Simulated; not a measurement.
# Pb_Si (+1) in a 72-atom cell of SiO2 (P3_121)

One charge state (+1) of a substitutional impurity in SiO2 (P3_121), run in a cell of 72 host atoms with 1 Si taken out and 1 Pb put in.

Main program and level: unnamed code; plane-wave PAW DFT, r2SCAN; relaxation and single points of a defect supercell at fixed charge in a uniform background.

## (1) The structure

The cell holds 72 atoms: 23 Si, 48 O and 1 Pb. Cell: a = 9.842 Å, b = 9.842 Å, c = 10.833 Å, α = 90.0°, β = 90.0°, γ = 120.0°. It derives from SiO2 (space group P3_121). Nearest the centre at fractional (0.266, 0.266, 0.500): Pb10 at 0.00 Å, O9 at 1.61 Å, O14 at 1.61 Å, O16 at 1.62 Å, O4 at 1.62 Å, Si30 at 3.06 Å, Si38 at 3.06 Å, Si12 at 3.06 Å. The cell carries charge +1.

Screening for the image-charge correction: ε∞ = (2.49, 2.49, 2.52), ε0 = (4.64, 4.64, 4.86), computed on the host (DFPT, PBEsol, on the r2SCAN cell), and a cell off the functional's own equilibrium shifts the ionic part.

The cell's shortest repeat is 9.8 Å.

The run is spin-polarised, with the moment locked to 1 μB.

## (2) Relaxing the atoms, r2SCAN

Each atom starts 0.05 Å or so off its site in a random direction: a symmetric start keeps its symmetry, and would miss off-centre moves and Jahn–Teller distortions. Forces are taken at one point at (¼, ¼, ¼). The cell holds 1 electron fewer than the neutral one, with a uniform background that keeps it neutral on the whole. The electron count is odd, so at least one spin is unpaired; this run locks the moment at 1 μB.

Input file qp1_M1.relax/input.yaml:

```yaml
crystal:
  lattice:
    - [9.84220413, 0.0, 0.0]
    - [-4.92110207, 8.52359881, 0.0]
    - [0.0, 0.0, 10.83306953]
  atoms:
    - { symbol: Si, position: [0.26551436, 0.26551436, 0.0] }
    - { symbol: Si, position: [0.0, 0.23448564, 0.33333333] }
    - { symbol: Si, position: [0.23448564, 0.0, 0.16666667] }
    - { symbol: O, position: [0.13451903, 0.2066065, 0.39229212] }
    - { symbol: O, position: [0.2933935, 0.42791253, 0.05895878] }
    - { symbol: O, position: [0.07208747, 0.36548097, 0.22562545] }
    - { symbol: O, position: [0.2066065, 0.13451903, 0.10770788] }
    - { symbol: O, position: [0.36548097, 0.07208747, 0.27437455] }
    - { symbol: O, position: [0.42791253, 0.2933935, 0.44104122] }
    - { symbol: Pb, position: [0.26551436, 0.26551436, 0.5] }
    - { symbol: Si, position: [0.0, 0.23448564, 0.83333333] }
    - { symbol: Si, position: [0.23448564, 0.0, 0.66666667] }
    - { symbol: O, position: [0.13451903, 0.2066065, 0.89229212] }
    - { symbol: O, position: [0.2933935, 0.42791253, 0.55895878] }
    - { symbol: O, position: [0.07208747, 0.36548097, 0.72562545] }
    - { symbol: O, position: [0.2066065, 0.13451903, 0.60770788] }
    - { symbol: O, position: [0.36548097, 0.07208747, 0.77437455] }
    - { symbol: O, position: [0.42791253, 0.2933935, 0.94104122] }
    - { symbol: Si, position: [0.26551436, 0.76551436, 0.0] }
    - { symbol: Si, position: [0.0, 0.73448564, 0.33333333] }
    - { symbol: Si, position: [0.23448564, 0.5, 0.16666667] }
    - { symbol: O, position: [0.13451903, 0.7066065, 0.39229212] }
    - { symbol: O, position: [0.2933935, 0.92791253, 0.05895878] }
    - { symbol: O, position: [0.07208747, 0.86548097, 0.22562545] }
    - { symbol: O, position: [0.2066065, 0.63451903, 0.10770788] }
    - { symbol: O, position: [0.36548097, 0.57208747, 0.27437455] }
    - { symbol: O, position: [0.42791253, 0.7933935, 0.44104122] }
    - { symbol: Si, position: [0.26551436, 0.76551436, 0.5] }
    - { symbol: Si, position: [0.0, 0.73448564, 0.83333333] }
    - { symbol: Si, position: [0.23448564, 0.5, 0.66666667] }
    - { symbol: O, position: [0.13451903, 0.7066065, 0.89229212] }
    - { symbol: O, position: [0.2933935, 0.92791253, 0.55895878] }
    - { symbol: O, position: [0.07208747, 0.86548097, 0.72562545] }
    - { symbol: O, position: [0.2066065, 0.63451903, 0.60770788] }
    - { symbol: O, position: [0.36548097, 0.57208747, 0.77437455] }
    - { symbol: O, position: [0.42791253, 0.7933935, 0.94104122] }
    - { symbol: Si, position: [0.76551436, 0.26551436, 0.0] }
    - { symbol: Si, position: [0.5, 0.23448564, 0.33333333] }
    - { symbol: Si, position: [0.73448564, 0.0, 0.16666667] }
    - { symbol: O, position: [0.63451903, 0.2066065, 0.39229212] }
    - { symbol: O, position: [0.7933935, 0.42791253, 0.05895878] }
    - { symbol: O, position: [0.57208747, 0.36548097, 0.22562545] }
    - { symbol: O, position: [0.7066065, 0.13451903, 0.10770788] }
    - { symbol: O, position: [0.86548097, 0.07208747, 0.27437455] }
    - { symbol: O, position: [0.92791253, 0.2933935, 0.44104122] }
    - { symbol: Si, position: [0.76551436, 0.26551436, 0.5] }
    - { symbol: Si, position: [0.5, 0.23448564, 0.83333333] }
    - { symbol: Si, position: [0.73448564, 0.0, 0.66666667] }
    - { symbol: O, position: [0.63451903, 0.2066065, 0.89229212] }
    - { symbol: O, position: [0.7933935, 0.42791253, 0.55895878] }
    - { symbol: O, position: [0.57208747, 0.36548097, 0.72562545] }
    - { symbol: O, position: [0.7066065, 0.13451903, 0.60770788] }
    - { symbol: O, position: [0.86548097, 0.07208747, 0.77437455] }
    - { symbol: O, position: [0.92791253, 0.2933935, 0.94104122] }
    - { symbol: Si, position: [0.76551436, 0.76551436, 0.0] }
    - { symbol: Si, position: [0.5, 0.73448564, 0.33333333] }
    - { symbol: Si, position: [0.73448564, 0.5, 0.16666667] }
    - { symbol: O, position: [0.63451903, 0.7066065, 0.39229212] }
    - { symbol: O, position: [0.7933935, 0.92791253, 0.05895878] }
    - { symbol: O, position: [0.57208747, 0.86548097, 0.22562545] }
    - { symbol: O, position: [0.7066065, 0.63451903, 0.10770788] }
    - { symbol: O, position: [0.86548097, 0.57208747, 0.27437455] }
    - { symbol: O, position: [0.92791253, 0.7933935, 0.44104122] }
    - { symbol: Si, position: [0.76551436, 0.76551436, 0.5] }
    - { symbol: Si, position: [0.5, 0.73448564, 0.83333333] }
    - { symbol: Si, position: [0.73448564, 0.5, 0.66666667] }
    - { symbol: O, position: [0.63451903, 0.7066065, 0.89229212] }
    - { symbol: O, position: [0.7933935, 0.92791253, 0.55895878] }
    - { symbol: O, position: [0.57208747, 0.86548097, 0.72562545] }
    - { symbol: O, position: [0.7066065, 0.63451903, 0.60770788] }
    - { symbol: O, position: [0.86548097, 0.57208747, 0.77437455] }
    - { symbol: O, position: [0.92791253, 0.7933935, 0.94104122] }
  host:
    repeats: [2, 2, 2]
    atoms:
      - { symbol: Si, position: [0.53102872, 0.53102872, 0.0] }
      - { symbol: Si, position: [0.0, 0.46897128, 0.66666667] }
      # ... 7 more atoms of the perfect host
total_charge: 1
basis:
  ecutwfc: 500
  xc_grid: 2
hamiltonian:
  xc: r2scan
  pseudopotentials: { kind: paw, paw: { folder: soft_1 } }
kpoints:
  mp_grid: { grid: [1, 1, 1], shift: [0.25, 0.25, 0.25] }
magnetization:
  spin_polarized: true
  initial_magnetization: 1
  spin_locking: { lock_magnetization: hard }
scf:
  occupations: { method: fixed }
  max_iter: 60
output:
  forces: true
  charged_corrections:
    epsilon: [2.49, 2.49, 2.52]
    static_epsilon: [4.64, 4.64, 4.86]
    defect_position: [0.265514, 0.265514, 0.5]
relax:
  f_tol: 0.02
  max_steps: 80
  random_displacement: { amplitude: 0.05, seed: 9825 }
checkpoint:
  write: "../qp1_M1.relax.run"
  compress: false
  write_wavefunctions: true
  write_every: 100000
```

On the command line:

```sh
$ dft run input.yaml --threads 4 --pin off --max-ram 15073MiB --backend cpu --events-out ev --progress --plain --runs-dir out
```

Numbers of over 12 decimals in the logs are rounded to 6 here.

Output:

```text
[... repeated set-up lines and file paths are left out, and long positions are rounded to six places ...]
Warning: This run holds its total moment fixed (magnetization.spin_locking.lock_magnetization: hard) and mixes its density by anderson or broyden (scf.mixing.algorithm, typed or taken by auto). [...]
Engine: dft, aarch64-unknown-linux-gnu
Pseudopotentials: kind: paw
Pseudopotential: Si, paw, valence charge 4, recommended cutoff 500 eV (meta_gga), soft_1/Si.paw
Pseudopotential: O, paw, valence charge 6, recommended cutoff 500 eV (meta_gga), soft_1/O.paw
Pseudopotential: Pb, paw, valence charge 14, recommended cutoff 500 eV (meta_gga), soft_1/Pb.paw
Functional definition: r2SCAN
  parameter k0 = 0.174
  parameter k1 = 0.065
  parameter a1 = 4.9479
  exchange = r2scan_x(k0 = k0, k1 = k1, a1 = a1)
  correlation = r2scan_c
Crystal: 72 atoms, lattice volume = 908.797 Å³
Basis set: ecut = 500 eV, 23025 PW (Γ), exchange–correlation on 144×144×160 points (8 copies of the dense FFT grid, shifted against one another)
Bands: 269, of which v1, the nominal top of the filled ones, is band 197 counted from 1 (196 counted from 0)
Symmetry: 1 space group operations
k-points: 1
Non-local potential: Si, projectors of the file, l = 0: 2, l = 1: 2, l = 2: 1
Non-local potential: O, projectors of the file, l = 0: 2, l = 1: 2, l = 2: 1
Non-local potential: Pb, projectors of the file, l = 0: 2, l = 1: 2, l = 2: 2, l = 3: 1
PAW form: soft (Blöchl's): semilocal exchange-correlation on the pseudo side does not see the compensation charge
PAW frozen core: Si, regenerated for the run's functional (the file was generated under x = pbe(κ = 0.804, μ = 0.219515), c = pbe(β = 0.066725))
PAW frozen core: O, regenerated for the run's functional (the file was generated under x = pbe(κ = 0.804, μ = 0.219515), c = pbe(β = 0.066725))
PAW frozen core: Pb, regenerated for the run's functional (the file was generated under x = pbe(κ = 0.804, μ = 0.219515), c = pbe(β = 0.066725))
PAW one-centre angular grid: Si, 302 points (default); XC on 160 Gauss nodes
PAW one-centre angular grid: O, 302 points (default); XC on 160 Gauss nodes
PAW one-centre angular grid: Pb, 590 points (default); XC on 160 Gauss nodes
Initial density: superposition of atomic densities (chi_scale 0.1, normalization cell, long waves kept (reshape's long-wave potential 0.17 eV rms))
Starting moments: Σ|m| = 1 μB on 72 of 72 sites
Initial wavefunctions: pseudopotential atomic-orbital guess
Functional: x = r2scan, c = r2scan; τ floored in thin density (d = 2e-4 eV/Å³)
SCF iter   1: F=—  HF=-54018.223749 eV  |F-HF|=—  |Δ(HF+E_count)|=         —  Δρ=6.94e-2 (↑6.94e-2 ↓6.92e-2)  dr2=1.57e2  dr2_τ=4.48e0  dr2_m=2.33e-1  M=1.000 μB ∫|m|=1.038 μB  β_m=1.20  ethr=3.10e-3  ⟨swp⟩=5.0  Hψ=2031  notcnv=0  defer=140
preconditioner: auto → Resta (q_TF=auto, 2.373 Å⁻¹)  ε∞=2.6  [insulator: Δε(μ)=0.057 eV  Ē_g=19.544 eV  n_scr=212 (ndim 8)  ℏωp=24.4 eV  f_vac=0.005  ε∞_Penn≈2.6]
spin=Collinear: Resta preconditioning applied to the charge; magnetization (m = ρ↑ − ρ↓) channel mixes plain (no charge-response kernel on spin).
SCF iter   2: F=—  HF=-53986.118528 eV  |F-HF|=—  |Δ(HF+E_count)|=    3.21e1  Δρ=3.52e-2 (↑3.37e-2 ↓3.52e-2)  dr2=3.98e1  dr2_τ=4.99e-1  dr2_m=3.67e-1  M=1.000 μB ∫|m|=1.219 μB  β_m=1.20  ethr=3.10e-3  ⟨swp⟩=3.0  Hψ=967  notcnv=0  defer=139  κ⁻¹=1.0e0(r=1)
SCF iter   3: F=—  HF=-53982.832612 eV  |F-HF|=—  |Δ(HF+E_count)|=    3.29e0  Δρ=2.12e-2 (↑1.76e-2 ↓2.12e-2)  dr2=7.25e0  dr2_τ=1.61e-1  dr2_m=6.13e-1  M=1.000 μB ∫|m|=1.338 μB  β_m=1.20  ethr=3.10e-3  ⟨swp⟩=3.5  Hψ=1020  notcnv=0  defer=140  κ⁻¹=1.7e-1(r=2)
SCF iter   4: F=—  HF=-53983.397478 eV  |F-HF|=—  |Δ(HF+E_count)|=   5.65e-1  Δρ=1.37e-2 (↑1.29e-2 ↓1.37e-2)  dr2=3.15e0  dr2_τ=6.99e-2  dr2_m=1.05e-1  M=1.000 μB ∫|m|=1.173 μB  β_m=1.20  ethr=1.85e-3  ⟨swp⟩=2.0  Hψ=752  notcnv=0  defer=141  κ⁻¹=4.0e-2(r=3)
SCF iter   5: F=—  HF=-53983.653455 eV  |F-HF|=—  |Δ(HF+E_count)|=   2.56e-1  Δρ=8.80e-3 (↑8.63e-3 ↓8.80e-3)  dr2=1.29e0  dr2_τ=2.79e-2  dr2_m=5.69e-3  M=1.000 μB ∫|m|=1.172 μB  β_m=1.20  ethr=8.01e-4  ⟨swp⟩=2.5  Hψ=603  notcnv=0  defer=141  κ⁻¹=7.3e-3(r=4)
SCF iter   6: F=—  HF=-53983.935693 eV  |F-HF|=—  |Δ(HF+E_count)|=   2.82e-1  Δρ=7.44e-3 (↑2.41e-3 ↓7.44e-3)  dr2=7.81e-1  dr2_τ=1.71e-2  dr2_m=1.02e-1  M=1.000 μB ∫|m|=1.212 μB  β_m=1.20  ethr=3.29e-4  ⟨swp⟩=4.0  Hψ=886  notcnv=0  defer=141  κ⁻¹=2.7e-3(r=5)
SCF iter   7: F=—  HF=-53983.938432 eV  |F-HF|=—  |Δ(HF+E_count)|=   2.74e-3  Δρ=9.68e-3 (↑1.44e-3 ↓9.68e-3)  dr2=1.37e0  dr2_τ=2.17e-2  dr2_m=1.86e-1  M=1.000 μB ∫|m|=1.214 μB  β_m=1.20  ethr=1.99e-4  ⟨swp⟩=3.0  Hψ=681  notcnv=0  defer=141  κ⁻¹=2.7e-3(r=6)
SCF iter   8: F=—  HF=-53983.898216 eV  |F-HF|=—  |Δ(HF+E_count)|=   4.02e-2  Δρ=4.00e-3 (↑1.42e-3 ↓4.00e-3)  dr2=2.59e-1  dr2_τ=3.99e-3  dr2_m=2.45e-2  M=1.000 μB ∫|m|=1.153 μB  β_m=1.20  ethr=1.99e-4  ⟨swp⟩=1.5  Hψ=509  notcnv=0  defer=141  κ⁻¹=4.7e-4(r=7)
SCF iter   9: F=—  HF=-53983.902453 eV  |F-HF|=—  |Δ(HF+E_count)|=   4.24e-3  Δρ=4.08e-3 (↑9.25e-4 ↓4.08e-3)  dr2=2.63e-1  dr2_τ=3.93e-3  dr2_m=3.55e-2  M=1.000 μB ∫|m|=1.177 μB  β_m=1.20  ethr=6.59e-5  ⟨swp⟩=2.5  Hψ=565  notcnv=0  defer=141  κ⁻¹=4.2e-4(r=8)
SCF iter  10: F=—  HF=-53983.906591 eV  |F-HF|=—  |Δ(HF+E_count)|=   4.14e-3  Δρ=1.81e-3 (↑6.15e-4 ↓1.81e-3)  dr2=5.69e-2  dr2_τ=8.23e-4  dr2_m=7.00e-3  M=1.000 μB ∫|m|=1.173 μB  β_m=1.20  ethr=6.59e-5  ⟨swp⟩=2.0  Hψ=410  notcnv=0  defer=141  κ⁻¹=6.7e-4(r=8)
SCF iter  11: F=—  HF=-53983.908045 eV  |F-HF|=—  |Δ(HF+E_count)|=   1.45e-3  Δρ=1.18e-3 (↑4.87e-4 ↓1.18e-3)  dr2=2.70e-2  dr2_τ=3.72e-4  dr2_m=2.19e-3  M=1.000 μB ∫|m|=1.169 μB  β_m=1.20  ethr=1.45e-5  ⟨swp⟩=2.0  Hψ=566  notcnv=0  defer=141  κ⁻¹=2.2e-4(r=8)
SCF iter  12: F=—  HF=-53983.909460 eV  |F-HF|=—  |Δ(HF+E_count)|=   1.41e-3  Δρ=1.07e-3 (↑3.22e-4 ↓1.07e-3)  dr2=1.62e-2  dr2_τ=2.63e-4  dr2_m=2.43e-3  M=1.000 μB ∫|m|=1.152 μB  β_m=1.20  ethr=6.87e-6  ⟨swp⟩=2.5  Hψ=760  notcnv=0  defer=141  κ⁻¹=2.4e-4(r=8)
SCF iter  13: F=—  HF=-53983.910444 eV  |F-HF|=—  |Δ(HF+E_count)|=   9.84e-4  Δρ=1.37e-3 (↑2.23e-4 ↓1.37e-3)  dr2=2.70e-2  dr2_τ=3.69e-4  dr2_m=3.59e-3  M=1.000 μB ∫|m|=1.152 μB  β_m=1.20  ethr=4.11e-6  ⟨swp⟩=1.5  Hψ=408  notcnv=0  defer=141  κ⁻¹=2.7e-4(r=8)
SCF iter  14: F=—  HF=-53983.910361 eV  |F-HF|=—  |Δ(HF+E_count)|=   8.30e-5  Δρ=7.97e-4 (↑2.04e-4 ↓7.97e-4)  dr2=8.63e-3  dr2_τ=1.39e-4  dr2_m=1.47e-3  M=1.000 μB ∫|m|=1.151 μB  β_m=1.20  ethr=4.11e-6  ⟨swp⟩=1.0  Hψ=406  notcnv=0  defer=138  κ⁻¹=2.7e-4(r=8)
[...]
relax step  12: F+E_penalty+E_count = -54000.54089880 eV  Δ(F+E_penalty+E_count) = -1.506e-9 eV  max|allowed force component| = 3.392e-2 eV/Å  Δτ_max = 0.0000 Å  (16 SCF iters, accepted)
relax step  13: F+E_penalty+E_count = -54000.54074890 eV  Δ(F+E_penalty+E_count) = +1.499e-4 eV  max|allowed force component| = 5.259e-2 eV/Å  Δτ_max = 0.0394 Å  (16 SCF iters, rejected (line search))
relax step  14: F+E_penalty+E_count = -54000.54222986 eV  Δ(F+E_penalty+E_count) = -1.331e-3 eV  max|allowed force component| = 2.762e-2 eV/Å  Δτ_max = 0.0191 Å  (16 SCF iters, accepted)
relax step  15: F+E_penalty+E_count = -54000.54271598 eV  Δ(F+E_penalty+E_count) = -4.861e-4 eV  max|allowed force component| = 1.856e-2 eV/Å  Δτ_max = 0.0122 Å  (13 SCF iters, dr2 threshold 5.06e-7 eV, accepted)
iter 1 solved again at ethr=6.04e-12 eV; its pass at ethr=3.10e-3 eV (dr2=2.37e-8 eV) is discarded
SCF iter   1: F=—  HF=-54000.542716 eV  |F-HF|=—  |Δ(HF+E_count)|=         —  Δρ=1.05e-6 (↑9.43e-7 ↓1.05e-6)  dr2=2.41e-8  dr2_τ=4.90e-10  dr2_m=8.69e-10  M=1.000 μB ∫|m|=1.175 μB  β_m=1.20  ethr=6.04e-12  ⟨swp⟩=1.0  Hψ=1224  notcnv=0  defer=136
SCF iter   2: F=—  HF=-54000.542716 eV  |F-HF|=—  |Δ(HF+E_count)|=   8.73e-9  Δρ=9.05e-7 (↑6.93e-7 ↓9.05e-7)  dr2=1.44e-8  dr2_τ=3.28e-10  dr2_m=9.79e-10  M=1.000 μB ∫|m|=1.175 μB  β_m=1.20  ethr=6.04e-12  ⟨swp⟩=2.0  Hψ=1053  notcnv=0  κ⁻¹=1.0e0(r=1)
SCF iter   3: F=-54000.542716 eV  HF=-54000.542716 eV  |F-HF|=9.05e-9  |Δ(HF+E_count)|=   4.63e-9  Δρ=5.52e-7 (↑5.51e-7 ↓5.52e-7)  dr2=7.81e-9  dr2_τ=1.47e-10  dr2_m=5.13e-11  M=1.000 μB ∫|m|=1.175 μB  ethr=3.67e-12  ⟨swp⟩=2.0  Hψ=939  notcnv=0
SCF 16 converged in 3 iterations: F = -54000.542716 eV  dr2 = 7.81e-9
relax step  16: F+E_penalty+E_count = -54000.54271599 eV  Δ(F+E_penalty+E_count) = -6.316e-9 eV  max|allowed force component| = 1.854e-2 eV/Å  Δτ_max = 0.0000 Å  (3 SCF iters, accepted)
NSCF: frozen V_eff on 1 k-points
the band table was solved once a step of the walk had ended and its energy, with any forces and stress, was formed, with the checks that follow a solve (2927 applications of the Hamiltonian). They found nothing against the state; [...]
iter 1 solved again at ethr=1.98e-12 eV; its pass at ethr=3.10e-3 eV (dr2=7.80e-9 eV) is discarded
SCF iter   1: F=—  HF=-54000.542716 eV  |F-HF|=—  |Δ(HF+E_count)|=         —  Δρ=5.52e-7 (↑5.50e-7 ↓5.52e-7)  dr2=7.78e-9  dr2_τ=1.48e-10  dr2_m=4.96e-11  M=1.000 μB ∫|m|=1.175 μB  β_m=1.20  ethr=1.98e-12  ⟨swp⟩=2.0  Hψ=1822  notcnv=0
SCF iter   2: F=-54000.542716 eV  HF=-54000.542716 eV  |F-HF|=4.61e-9  |Δ(HF+E_count)|=   3.94e-9  Δρ=4.89e-7 (↑4.11e-7 ↓4.89e-7)  dr2=6.13e-9  dr2_τ=9.52e-11  dr2_m=1.56e-10  M=1.000 μB ∫|m|=1.175 μB  ethr=1.98e-12  ⟨swp⟩=2.0  Hψ=893  notcnv=0
SCF 17 converged in 2 iterations: F = -54000.542716 eV  dr2 = 6.13e-9
NSCF: frozen V_eff on 1 k-points
the band table was solved once a step of the walk had ended and its energy, with any forces and stress, was formed, with the checks that follow a solve (1876 applications of the Hamiltonian). They found nothing against the state; [...]
SCF converged after 2 iterations
Stability not checked: this state was not tested for a lower state beside it, because the mixer in use, unlike msr1, does not test its closes by its own steps (another_mixer; see scf.mixing.algorithm and scf.lower_state_search)
Magnetization: 1.0000 μB (197.0000 up, 196.0000 down)
Absolute magnetization: 1.1744 μB (∫|ρ↑−ρ↓|, with the PAW one-centre terms)
Spin contamination: 0.0006 ħ² per cell (⟨S²⟩ above its minimum at these occupations)
Per-site moments (μB) at R_I (Å): [(-0.000568251, 0.665777), (-0.000536372, 0.662078), (-0.000573718, 0.663520), [... 69 left out ...]
Free energy (F): -54000.542716 eV
Harris-Foulkes:  -54000.542716 eV  (|F-HF|=4.61e-9)
Internal energy: -54000.542716 eV  (E = F + TS)
E sigma→0 (E₀):  -54000.542716 eV
Fermi energy:    2.272827 (↑ 2.208202, ↓ 2.272827) eV
--- Per-component energies (eV) ---
  E_band       = -1954.733300
  E_kinetic    = 9626.897499
  E_local      = -24383.976358  (includes V_loc(G=0)·N_el)
  E_nonlocal   = 3282.878114
  E_hartree    = 8991.207883
  E_xc         = -4842.914159
  E_vxc        = -6295.916627  (∫ρ·V_xc dr)
  E_paw        = -30316.810398  (= ΣΔE_a)
  E_vpaw       = -2562.839326  (= ΣTr[D̂ρ^β])
  E_aug_tail   = 0.013484  (compensation charges beyond the density's cutoff)
  E_vtau       = 395.794275  (kinetic-family band-sum trace: ∫τ·v_τ [+ j·A + Jᵃ·Aᵃ] dr)
  E_ewald      = -16355.512947
  E_core_change = -2.325833  (= ΣΔE_core)
  E_smearing   = -0.000000  (= −TS)
  E_closure    = -0.000000  (closes the sum)
  E_deformation_potential = 12.116866  (in the stress; not in F)
  Σ components = -54000.542716   (vs F -54000.542716, Δ=0.00e0)
--- Forces (eV/Å), atoms counted from 1 ---
  atom   1  Si    -0.01035972     0.01432235    -0.00280667
  atom   2  Si    -0.01825342    -0.00228816    -0.00650895
  [... 1 atom left out ...]
  atom   4  O     -0.00869154    -0.00482150    -0.00710737
  [... 4 atoms left out ...]
  atom   9  O      0.00161314     0.00170995     0.00103082
  atom  10  Pb    -0.00073423     0.01020167     0.00494503
  [... 1 atom left out ...]
  atom  12  Si    -0.00381526    -0.00190606    -0.00598409
  [... 1 atom left out ...]
  atom  14  O      0.00070032    -0.00004430    -0.00211993
  [... 1 atom left out ...]
  atom  16  O      0.01087535    -0.01852674     0.00728341
  [... 13 atoms left out ...]
  atom  30  Si     0.00106114    -0.01260518     0.01007946
  [... 1 atom left out ...]
  atom  32  O     -0.00485485     0.00495256     0.00526294
  [... 5 atoms left out ...]
  atom  38  Si     0.00801214    -0.01765617    -0.01133301
  [... 34 atoms left out ...]
  max |Σ_I F_I| component: 1.19e-3 eV/Å
--- Charged-cell corrections in eV (Makov–Payne, q = +1.000 e, ε = [4.640, 4.640, 4.860]) ---
  F (periodic)     = -54000.542716  (uncorrected; the corrections below are reported, never added to it)
  E_corr1          = +0.447975  (monopole, q²α_M/2ε̄L, of the cell on which ε is isotropic)
  F Makov-Payne    = -54000.094741  (F + E_corr1; no measured alignment; for a localised charge, not one spread in a band: unchecked)
  no potential alignment in this run, which stands beside a crystal: run the host's input off dft write-host-input, and read the two finished runs by dft place-levels (neither reads a slab, a wire or a sheet, whose cell leaves a vacuum)
--- Band table (eV) ---
  k-point 0 ↑: bands = ["-17.9307", "-17.8094", "-17.7524", "-17.7034", [... 261 left out ...] "15.0757", "15.1151", "15.1824", "15.2649"]
  k-point 0 ↓: bands = ["-17.8990", "-17.7768", "-17.7201", "-17.6737", [... 261 left out ...] "15.0833", "15.1246", "15.1914", "15.2726"]
--- Relaxed structure (16 steps of the walk, 13 accepted, 0 SCFs on fresh bases) ---
  F+E_penalty+E_count = -54000.54271599 eV   max|allowed force component| = 1.854e-2 eV/Å
  atoms:
    - { symbol: Si, position: [0.273878, 0.274013, 0.000175] }
    - { symbol: Si, position: [-0.003632, 0.224578, 0.321515] }
    [... 1 atom left out ...]
    - { symbol: O, position: [0.132225, 0.183884, 0.355233] }
    [... 4 atoms left out ...]
    - { symbol: O, position: [0.489979, 0.312810, 0.445394] }
    - { symbol: Pb, position: [0.280413, 0.280758, 0.500244] }
    [... 1 atom left out ...]
    - { symbol: Si, position: [0.225123, -0.003123, 0.678711] }
    [... 1 atom left out ...]
    - { symbol: O, position: [0.310261, 0.489697, 0.554086] }
    [... 1 atom left out ...]
    - { symbol: O, position: [0.185027, 0.133213, 0.645620] }
    [... 13 atoms left out ...]
    - { symbol: Si, position: [0.230262, 0.523130, 0.672078] }
    [... 1 atom left out ...]
    - { symbol: O, position: [0.284955, 0.945632, 0.556414] }
    [... 5 atoms left out ...]
    - { symbol: Si, position: [0.522712, 0.230899, 0.328271] }
    [... 34 atoms left out ...]
```

Wall time 18 min (4 threads of Arm Neoverse V1, shared host); peak memory 3.7 GiB.

[end of part 1 of 2]

[Logs are printed without paths, hosts, clocks, repeated set-up lines and the standing remarks that a program may print on its own settings, such as how far it seeks lower states.]

[Hosts, paths, dates, database ids (printed as entryN), source tags and the programs' standing remarks are cut or masked in the printed files.]

[A defect's name tells the site on which it was built; relaxed atoms can leave that site.]

[For some hosts the program warned that the k-mesh of the response run may be too coarse for force constants and the static dielectric constant; such warnings are not shown here.]
